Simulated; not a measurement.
# Trilayer T-HfS2 in a field along the normal: induced dipole (PBEsol)

A gate puts a field across trilayer T-HfS2. How large is the induced dipole, and what happens to the gap?

All values are computed: unnamed code, PBEsol, plane waves, no spin–orbit coupling; sawtooth field with a dipole correction, atoms held at their zero-field places, cell area 11.47 Å². The field is the one in the vacuum. Energy changes count from the zero-field run.

| field (V/Å) | dipole (e·Å) | energy change (meV) | gap on the path (eV) |
| --- | --- | --- | --- |
| 0.05 | 0.044 | -1.1 | 1.01 |
| 0.1 | 0.089 | -4.4 | 0.97 |
| 0.2 | ? | ? | ? |
| 0.3 | 0.266 | -39.9 | 0.75 |
| 0.4 | 0.355 | -71.0 | 0.58 |

**Fit.** A least-squares line through the shown values, as rounded, is dipole = 0.000 + 0.888 × field (V/Å); it misses them by 0.000 e·Å at most. The fit misses the rows by 0.000 e·Å on average, and their plain mean by 0.122 e·Å, so the fit does better. The slope is the electronic polarisability of the cell, α = 0.888 e·Å²/V. It also sets the energy, −αF²/2 for a sheet without a dipole of its own: -71.0 meV at 0.4 V/Å. From the weakest to the strongest field the gap on the path changes by -0.43 eV, since the field shifts the levels of one sheet against the other.

**The withheld row.** The prediction is 0.000 + 0.888 × (0.2) = 0.178 e·Å. The run gave dipole 0.177 e·Å, energy change -17.7 meV, gap on the path 0.87 eV. The miss in dipole is -0.001 e·Å, two units of the last digit or less. The mean of the shown rows would have missed by -0.012 e·Å.

Ions don't move, so the lattice part of the screening is missing; semilocal functionals overestimate polarisabilities somewhat.

Wall times in the study that this comes from, which may hold more runs than are used here (HfS2, 9 atoms, cutoff 420 eV), all on 4 threads of Arm Neoverse V2, shared host:

| run | level | k-mesh | runs | wall time |
| --- | --- | --- | --- | --- |
| relaxation of atoms | PBEsol+D3(BJ) | 6×6×1 | 1 | 10 s |
| SCF, states at listed k-points and DOS | PBEsol | 12×12×1 | 1 | 18 s |
| SCF and bands | PBEsol | 12×12×1 | 5 | 43 to 44 s each |
